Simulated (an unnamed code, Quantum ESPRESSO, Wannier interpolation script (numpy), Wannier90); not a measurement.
# Spin Hall response of YTe

How well does YTe turn a charge current into a spin current?

Calculated with the unnamed code; PBE, plane waves, spinors with spin–orbit coupling; Wannier interpolation.

The database entry behind the starting cell differs from later determinations by our own check (0.1 to 0.3 % short, probably kX units), so it need not match the best structure at ambient conditions.

### Step 1. Set-up

It takes space group Fm-3m (No. 225, cubic). The conventional cell has a = 6.080 Å, b = 6.080 Å, c = 6.080 Å, α = 90.00°, β = 90.00°, γ = 90.00°. Nearest to Y lie 6 Te at 3.04 Å. Nearest to Te lie 6 Y at 3.04 Å. Farther neighbours and most contacts between anions are not listed.

The cell is taken from the Crystallography Open Database. 

### Step 2. Self-consistent run

Without spin–orbit coupling the spin Hall conductivity of a non-magnetic crystal vanishes, so the run uses two-component states. It also sets the energy scale for the windows of the Wannier step. A path through the zone is solved too, as a test for the model.

The input, input.yaml:

```yaml
crystal:
  lattice:
    - [0.0, 3.04, 3.04]
    - [3.04, 0.0, 3.04]
    - [3.04, 3.04, 0.0]
  atoms:
    - { symbol: "Y", position: [0.5, 0.5, 0.5] }
    - { symbol: Te, position: [0.0, 0.0, 0.0] }
kpoints:
  mp_grid: { grid: [6, 6, 6] }
  band_path:
    path:
      - [0.0, 0.0, 0.0]
      - [0.5, 0.0, 0.5]
      - [0.625, 0.25, 0.625]
      - [0.375, 0.375, 0.75]
      - [0.0, 0.0, 0.0]
      - [0.5, 0.5, 0.5]
    npoints: 15
scf:
  occupations: { method: fermi_dirac, width: 0.05 }
  n_extra_bands: 13
  max_iter: 120
  mixing: { algorithm: msr1, beta: 0.5, ndim: 16 }
hamiltonian:
  xc: pbe
  pseudopotentials: { kind: nc_fr }
magnetization:
  noncollinear: true
  spin_orbit: true
basis:
  ecutwfc: 870.0
output:
  write_bands: true
  eigenvalues: true
checkpoint:
  write: ck
```

The run is started by

```sh
dft run input.yaml --threads 2 --pin off --max-ram 6144MiB --backend cpu --events-out ev --progress --plain --runs-dir out
```

Numbers of over 12 decimals in the logs are rounded to 6 here.

The program printed:

```text
Warning: basis.ecutwfc = 870 eV is below the records' recommended 1088.45545 eV, and the density's cutoff is lower with it unless basis.ecutrho_ratio is high enough to keep the records' density cutoff: compare with a run at a higher cutoff
scf.n_extra_bands = 13 over 27 filled bands (N_el = 27.0): the run solves 40 bands
Engine: dft, aarch64-unknown-linux-gnu
Pseudopotentials: kind: nc_fr
Pseudopotential: Y, nc_fr, valence charge 11, recommended cutoff 979.609905 eV (normal), Y.nc_fr.paw (PseudoDojo's, or run here from an input of PseudoDojo's: the run reads no file of this project's for it)
Pseudopotential: Te, nc_fr, valence charge 16, recommended cutoff 1088.45545 eV (normal), Te.nc_fr.paw (PseudoDojo's, or run here from an input of PseudoDojo's: the run reads no file of this project's for it)
Functional definition: PBE
  parameter kappa = 0.804
  parameter beta = 0.066725
  exchange = pbe_x(kappa = kappa, mu = beta*pi^2/3)
  correlation = pbe_c(beta = beta)
non-collinear run that drives no moment, with spin-orbit: no starting moment large enough to seed its density (crystal.atoms[].spin), no starting occupations that ask for one, no magnetisation constraint and no magnetic field, so the semilocal B_xc is pinned to zero
Crystal: 2 atoms, lattice volume = 56.189 Å³
Basis set: ecut = 870 eV, 3287 PW (Γ)
Bands: 40, of which v1, the nominal top of the filled ones, is band 27 counted from 1 (26 counted from 0)
Symmetry: 48 space group operations + 48 with time reversal
Magnetic group: BNS 225.117 (UNI 1619), of the structure as read, at distance tolerance 3.8e-5 Å
k-points: 16 of 216
Projection manifold: j_resolved (fully-relativistic pseudo-atomic orbitals)
Non-local potential: Y, projectors of the file, l = 0: 2, l = 1: 4, l = 2: 4
Non-local potential: Te, projectors of the file, l = 0: 2, l = 1: 4, l = 2: 4, l = 3: 4
Initial density: superposition of atomic densities (chi_scale 0.1, normalization cell, long waves kept (reshape's long-wave potential 0.00 eV rms))
Initial wavefunctions: pseudopotential atomic-orbital guess
Functional: x = pbe(κ = 0.804, μ = 0.219515), c = pbe(β = 0.066725)
SCF iter   1: F=—  HF=-3963.059106 eV  |F-HF|=—  |Δ(HF+E_count)|=         —  Δρ=3.54e-2  dr2=1.22e0  dr2_m=0.00e0 (ungated)  ethr=3.10e-3  |M|=0.00e0 ∫|m|=0.00e0 μB  |m|>n=0.0e0 m-floor=0.0e0 τ_xc=0.0e0  β_m=0.50  ⟨swp⟩=9.1  Hψ=1780  notcnv=0  defer=8
preconditioner: auto → none  [metal: Δε(μ)=0.020 eV  Ē_g=8.181 eV  σ=0.050 eV  W_gap=0.10  n_scr=14 (ndim 16)  ℏωp=14.9 eV  f_vac=0.000  D(μ)=1.57/eV (n_scr^D=14)  sad-step TF]
SCF iter   2: F=—  HF=-3962.725497 eV  |F-HF|=—  |Δ(HF+E_count)|=   3.34e-1  Δρ=1.83e-2  dr2=3.21e-1  dr2_m=0.00e0 (ungated)  ethr=3.10e-3  |M|=0.00e0 ∫|m|=0.00e0 μB  |m|>n=0.0e0 m-floor=0.0e0 τ_xc=0.0e0  β_m=0.75  ⟨swp⟩=2.9  Hψ=479  notcnv=0  defer=48
SCF iter   3: F=—  HF=-3962.614013 eV  |F-HF|=—  |Δ(HF+E_count)|=   1.11e-1  Δρ=3.06e-3  dr2=2.34e-3  dr2_m=0.00e0 (ungated)  ethr=1.19e-3  |M|=0.00e0 ∫|m|=0.00e0 μB  |m|>n=0.0e0 m-floor=0.0e0 τ_xc=0.0e0  β_m=0.78  ⟨swp⟩=3.0  Hψ=636  notcnv=0  defer=50
SCF iter   4: F=—  HF=-3962.613552 eV  |F-HF|=—  |Δ(HF+E_count)|=   4.61e-4  Δρ=6.09e-4  dr2=1.59e-4  dr2_m=0.00e0 (ungated)  ethr=8.66e-6  |M|=0.00e0 ∫|m|=0.00e0 μB  |m|>n=0.0e0 m-floor=0.0e0 τ_xc=0.0e0  β_m=0.75  ⟨swp⟩=2.2  Hψ=573  notcnv=0  defer=48
SCF iter   5: F=—  HF=-3962.613547 eV  |F-HF|=—  |Δ(HF+E_count)|=   4.87e-6  Δρ=2.49e-4  dr2=3.20e-5  dr2_m=0.00e0 (ungated)  ethr=5.90e-7  |M|=0.00e0 ∫|m|=0.00e0 μB  |m|>n=0.0e0 m-floor=0.0e0 τ_xc=0.0e0  β_m=0.84  ⟨swp⟩=2.6  Hψ=454  notcnv=0  defer=48
SCF iter   6: F=—  HF=-3962.613613 eV  |F-HF|=—  |Δ(HF+E_count)|=   6.60e-5  Δρ=4.49e-5  dr2=1.10e-6  dr2_m=0.00e0 (ungated)  ethr=1.18e-7  |M|=0.00e0 ∫|m|=0.00e0 μB  |m|>n=0.0e0 m-floor=0.0e0 τ_xc=0.0e0  β_m=0.80  ⟨swp⟩=2.9  Hψ=537  notcnv=0  defer=48
SCF iter   7: F=-3962.613613 eV  HF=-3962.613613 eV  |F-HF|=5.50e-9  |Δ(HF+E_count)|=   5.46e-7  Δρ=5.73e-6  dr2=9.38e-9  dr2_m=0.00e0 (ungated)  ethr=3.70e-10  |M|=0.00e0 ∫|m|=0.00e0 μB  |m|>n=0.0e0 m-floor=0.0e0 τ_xc=0.0e0  ⟨swp⟩=11.0  Hψ=1432  notcnv=0
SCF 1 converged in 7 iterations: F = -3962.613613 eV  dr2 = 9.38e-9
NSCF: frozen V_eff on 76 k-points
SCF converged after 7 iterations
Magnetization: |M| = 0.0000 μB,  M = (+0.0000, +0.0000, +0.0000) μB
Absolute magnetization: 0.0000 μB (∫|m|)
  site 0: m = (+0.0000, +0.0000, +0.0000) μB, |m| = 0.0000 μB  (R = 1.25 Å)
  site 1: m = (+0.0000, +0.0000, +0.0000) μB, |m| = 0.0000 μB  (R = 1.25 Å)
Free energy (F): -3962.613613 eV
Harris-Foulkes:  -3962.613613 eV  (|F-HF|=5.50e-9)
Internal energy: -3962.605859 eV  (E = F + TS)
E sigma→0 (E₀):  -3962.609736 eV
Entropy (-TS):   -0.007753 eV (-3.877 meV/atom)
Fermi energy:    12.775796 eV
--- Per-component energies (eV) ---
  E_band       = -317.322237
  E_kinetic    = 1865.409053
  E_local      = -2617.510082  (includes V_loc(G=0)·N_el)
  E_nonlocal   = -684.301595
  E_hartree    = 861.781658
  E_xc         = -886.900312
  E_vxc        = -604.486496  (∫ρ·V_xc dr)
  E_ewald      = -2501.084580
  E_smearing   = -0.007753  (= −TS)
  E_closure    = 0.000000  (closes the sum)
  Σ components = -3962.613613   (vs F -3962.613613, Δ=0.00e0)
--- Band table (eV; the first three rows and the last of 16) ---
  k-point 0: bands = [... 23 lower, 10.8442, 10.8442, 10.8442, 12.4485, 12.4485, 12.4485, 12.4485, 12.4988, ... 9 higher]
  k-point 1: bands = [... 23 lower, 9.6367, 9.9771, 9.9771, 12.7640, 12.7640, 12.8631, 12.8631, 12.8838, ... 9 higher]
  k-point 2: bands = [... 23 lower, 8.6820, 9.0639, 9.0639, 13.2850, 13.2850, 13.7838, 13.7838, 13.7842, ... 9 higher]
  k-point 15: bands = [... 23 lower, 8.2997, 8.6319, 8.6319, 12.3904, 12.3904, 14.2149, 14.2149, 14.5456, ... 9 higher]
```

Wall time 26 s (2 threads of Arm Neoverse V2, shared host); peak memory 0.7 GiB.

Reading the cycles: dr2 is the Hartree energy of the density residual (eV), the measure of convergence; HF is the Harris–Foulkes estimate of the energy, which meets the free energy F at convergence.

Read from the output:

* Fermi energy: 12.78 eV

The run, held to time reversal, converged; its Fermi energy lies at 12.78 eV on this program's zero.

The cutoff lies under the one recommended for these potentials, to save time; total energies need not be converged at it.

### Step 3. Wannier functions

Hall sums need up to millions of k-points, far too many to solve directly. Wannier functions carry the Hamiltonian from a coarse mesh to any point. States in the frozen window are kept exactly on the mesh, and the wide outer window gives the s and p orbitals states to project on.

Trial orbitals: Y 5s, Y 4d, Te 5s and Te 5p (20 spinor functions). The windows are counted from the Fermi energy of the run before: outer to 10.7 eV above it, frozen to 1.2 eV.

input.yaml, the sections that differ from step 2:

```yaml
kpoints:
  mp_grid: { grid: [6, 6, 6] }
checkpoint:
  read: ck
  post_process_only: true
output:
  wannier:
    kmesh: [4, 4, 4]
    projections:
      - { species: "Y", l: s, shell: 5 }
      - { species: "Y", l: d, shell: 4 }
      - { species: Te, l: s, shell: 5 }
      - { species: Te, l: p, shell: 5 }
    seedname: w
    disentanglement: { window: [-0.69, 23.45], frozen_window: [-0.69, 13.95] }
# crystal, scf, hamiltonian, magnetization, basis: as in step 2
```

The program printed:

```text
[...]
Crystal: 2 atoms, lattice volume = 56.189 Å³
Basis set: ecut = 870 eV, 3287 PW (Γ)
Bands: 40, of which v1, the nominal top of the filled ones, is band 27 counted from 1 (26 counted from 0)
Symmetry: 48 space group operations + 48 with time reversal
[...]
k-points: 16 of 216
Projection manifold: j_resolved (fully-relativistic pseudo-atomic orbitals)
[...]
Stability of the state it starts from, as read at its close in the noncollinear treatment: not read negative (Ritz values of 1 − χ₀K, real part plus size of imaginary part, from 0.93 to 1.2, by its mixing steps under the symmetry group of the SCF that read it)
[...]
NSCF: frozen V_eff on 16 k-points
SCF 1: post-processed at a frozen density
[...]
WARN: eigensolver did not converge in 5 slots of this pass, the one above among them; of largest residual over every band (k=5): 2 band(s) unlocked (lowest unlocked band 38, counted from 0; max residual 5.20e-5 eV among the unlocked bands, 5.20e-5 eV over every band); of lowest unlocked band (k=3): band 38
the Wannier pass solved 11 of the 64 points of its mesh, and has the states at the others by symmetry: states obtained by the crystal's operations at points that were solved too leave a residual of 3.78e-13 eV (read by the count's bands and the next), within 6.67e-6 eV
[...]
post-processed at a frozen density (a non-self-consistent diagonalisation pass)
Frozen density: held to its close (this run's Kohn–Sham map moves it by 0.999 times the closing residual that it is held to, a close tighter than 2.5e-8 e/Å³ being held as that figure; up to 4 times is held)
Magnetization: |M| = 0.0000 μB,  M = (+0.0000, +0.0000, +0.0000) μB
Absolute magnetization: 0.0000 μB (∫|m|)
  site 0: m = (+0.0000, +0.0000, +0.0000) μB, |m| = 0.0000 μB  (R = 1.25 Å)
  site 1: m = (+0.0000, +0.0000, +0.0000) μB, |m| = 0.0000 μB  (R = 1.25 Å)
Free energy (F): -3962.613613 eV
[...]
Internal energy: -3962.605859 eV  (E = F + TS)
E sigma→0 (E₀):  -3962.609736 eV
Entropy (-TS):   -0.007753 eV (-3.877 meV/atom)
Fermi energy:    12.775796 eV
[...]
--- Band table (eV; the first three rows and the last of 16) ---
  k-point 0: bands = [... 23 lower, 10.8442, 10.8442, 10.8442, 12.4485, 12.4485, 12.4485, 12.4485, 12.4988, ... 9 higher]
  k-point 1: bands = [... 23 lower, 9.6367, 9.9771, 9.9771, 12.7640, 12.7640, 12.8631, 12.8631, 12.8838, ... 9 higher]
  k-point 2: bands = [... 23 lower, 8.6820, 9.0639, 9.0639, 13.2850, 13.2850, 13.7838, 13.7838, 13.7842, ... 9 higher]
  k-point 15: bands = [... 23 lower, 8.2997, 8.6319, 8.6319, 12.3904, 12.3904, 14.2149, 14.2149, 14.5456, ... 9 higher]
```

Run time: 27 s. Hardware: 2 threads; peak memory 0.64 GiB; 54 s of CPU time.

The run warns that some states missed the solver's threshold; the test on the path below shows whether that reached the model.

The run wrote the overlaps, projections and energies for the next step.

### Step 4. Sums over the zone

The spin Berry curvature peaks sharply where spin–orbit coupling splits states near the Fermi energy, so the sum is repeated on finer meshes, and a temperature smooths the occupation step.

A script picks the subspace from the projections, lowers the spread by a short descent, and takes spin and orbital operators from the orthonormalised projections. Pairs of states closer than 0.02 eV are damped in the spin and orbital sums (the key broadening serves the optics alone). Meshes are rounded to multiples of the Wannier mesh, and the results are averaged over the point group, which imposes its zeros and equalities. The tops of the windows are set anew from the energies on the Wannier mesh. 

The input, berry.in:

```
seed = w
model = projections
fermi_energy = 12.77580
temperature = 300
threads = 2
electrons = 9
meshes = 28 28 28  60 60 60  88 88 88
reduce_mesh = true
outer_window = -0.69 23.36
frozen_window = -0.69 14.20
subspace_iterations = 15
spread_steps = 150
start = atomic
broadening = 0.2
bands_file = bands.tsv
path = 0 0 0  0.5 0 0.5  0.625 0.25 0.625  0.375 0.375 0.75  0 0 0  0.5 0.5 0.5
check_window = 1.43
```

The run is started by

```sh
python berry.py berry.in
```

The program printed:

```text
Wannier interpolation of Berry-phase quantities

 bands 52, functions 20, k-points 64 (4 4 4), neighbours 8
 states in the outer window: 26 to 30; frozen: 8 to 18
 subspace: Omega_I = 40.5092 A^2 after 15 iterations; least singular value of the projections 1.51e-08; spread descent 94 steps; share on the trial orbitals 0.9780
 total spread 53.8745 A^2
   n      centre (A)                     spread (A^2)
   1    3.0455    3.0743    2.9169     6.3509
   2    3.0344    3.0058    3.1628     6.3503
   3    3.0400    3.0400    3.0390     1.9374
   4    3.0400    3.0400    3.0410     1.9374
   5    3.0399    3.0397    3.0388     2.5280
   6    3.0401    3.0403    3.0412     2.5280
[...]
sums are averaged over 96 operations of the point group (48 with time reversal)
 Fermi level of the model for 9 electrons at 300 K: 12.7637 eV (-12 meV from the typed one)

 bands on the path within 1.43 eV of the Fermi level: miss against the run's own, r.m.s. 81.0 meV, largest 558 meV (680 levels)
 model ready after 5 s

 anomalous Hall conductivity at the Fermi level (S/cm)
   mesh            T = 0: yz          zx          xy    |  T: yz          zx          xy       seconds   points summed
   28   28   28          0.0         0.0         0.0  |         0.0         0.0         0.0       6.9     21952
   60   60   60          0.0         0.0         0.0  |         0.0         0.0         0.0       2.6      7680
   88   88   88          0.0         0.0         0.0  |         0.0         0.0         0.0       6.5     20992
 mesh 28 28 28: spin Hall z:xy x:yz y:zx     -89.0     -89.0     -89.0; orbital     188.2     188.2     188.2; Nernst   0.000   0.000   0.000
 mesh 60 60 60: spin Hall z:xy x:yz y:zx     -94.8     -94.8     -94.8; orbital     197.4     197.4     197.4; Nernst   0.000   0.000   0.000
 mesh 88 88 88: spin Hall z:xy x:yz y:zx     -86.8     -86.8     -86.8; orbital     194.8     194.8     194.8; Nernst   0.000   0.000   0.000
 largest part removed by the averaging on the shifted mesh 28 28 28 (noise of model and mesh): ahc 1, shc 32, ohc 28

 at the Fermi level, T = 300 K: states below 9.000, density of states 1.061 /eV a cell
[...]
plasma energies xx yy zz (eV):    6.052    6.052    6.052
[...]
spin Hall conductivity ((hbar/e) S/cm); rows current, columns field
   x         0.0        0.0        0.0
             0.0        0.0      -86.8
             0.0       86.8        0.0
   y         0.0        0.0       86.8
             0.0        0.0        0.0
           -86.8        0.0        0.0
   z         0.0      -86.8        0.0
            86.8        0.0        0.0
             0.0        0.0        0.0
 orbital (atom-centred) Hall conductivity ((hbar/e) S/cm); rows current, columns field
   x         0.0        0.0        0.0
             0.0        0.0      194.8
             0.0     -194.8        0.0
   y         0.0        0.0     -194.8
             0.0        0.0        0.0
           194.8        0.0        0.0
   z         0.0      194.8        0.0
          -194.8        0.0        0.0
             0.0        0.0        0.0
[...]
done after 21 s
```

The job ended after 21 s (2 threads; peak memory 0.16 GiB).

The model misses the run's bands near the Fermi energy by more than 50 meV r.m.s. or 400 meV, so its sums are not taken as properties.

Numbers from this step:

```yaml
least_singular_value_of_the_projections: 1.51e-8
miss_along_the_path_near_the_fermi_energy_r_m_s: 0.08095 eV
miss_along_the_path_near_the_fermi_energy_largest: 0.5577 eV
```

(Part 1 of 2 ends here.)

[Logs and program files are shortened in this print: banners, set-up blocks, solver, clock and traceback lines can be left out without a mark of their own.]

[Logs are printed without paths, hosts, clocks, repeated set-up lines and the standing remarks that a program may print on its own settings, such as how far it seeks lower states.]

[Hosts, paths, dates, database ids (printed as entryN), source tags and the programs' standing remarks are cut or masked in the printed files.]

[Where a cell is said to come from a database of computed structures, the database is the Materials Project.]

[Lattice constants of own cells that a recipe calls measured were typed without a cited source.]

[This study's Quantum ESPRESSO runs used version 7.5.]
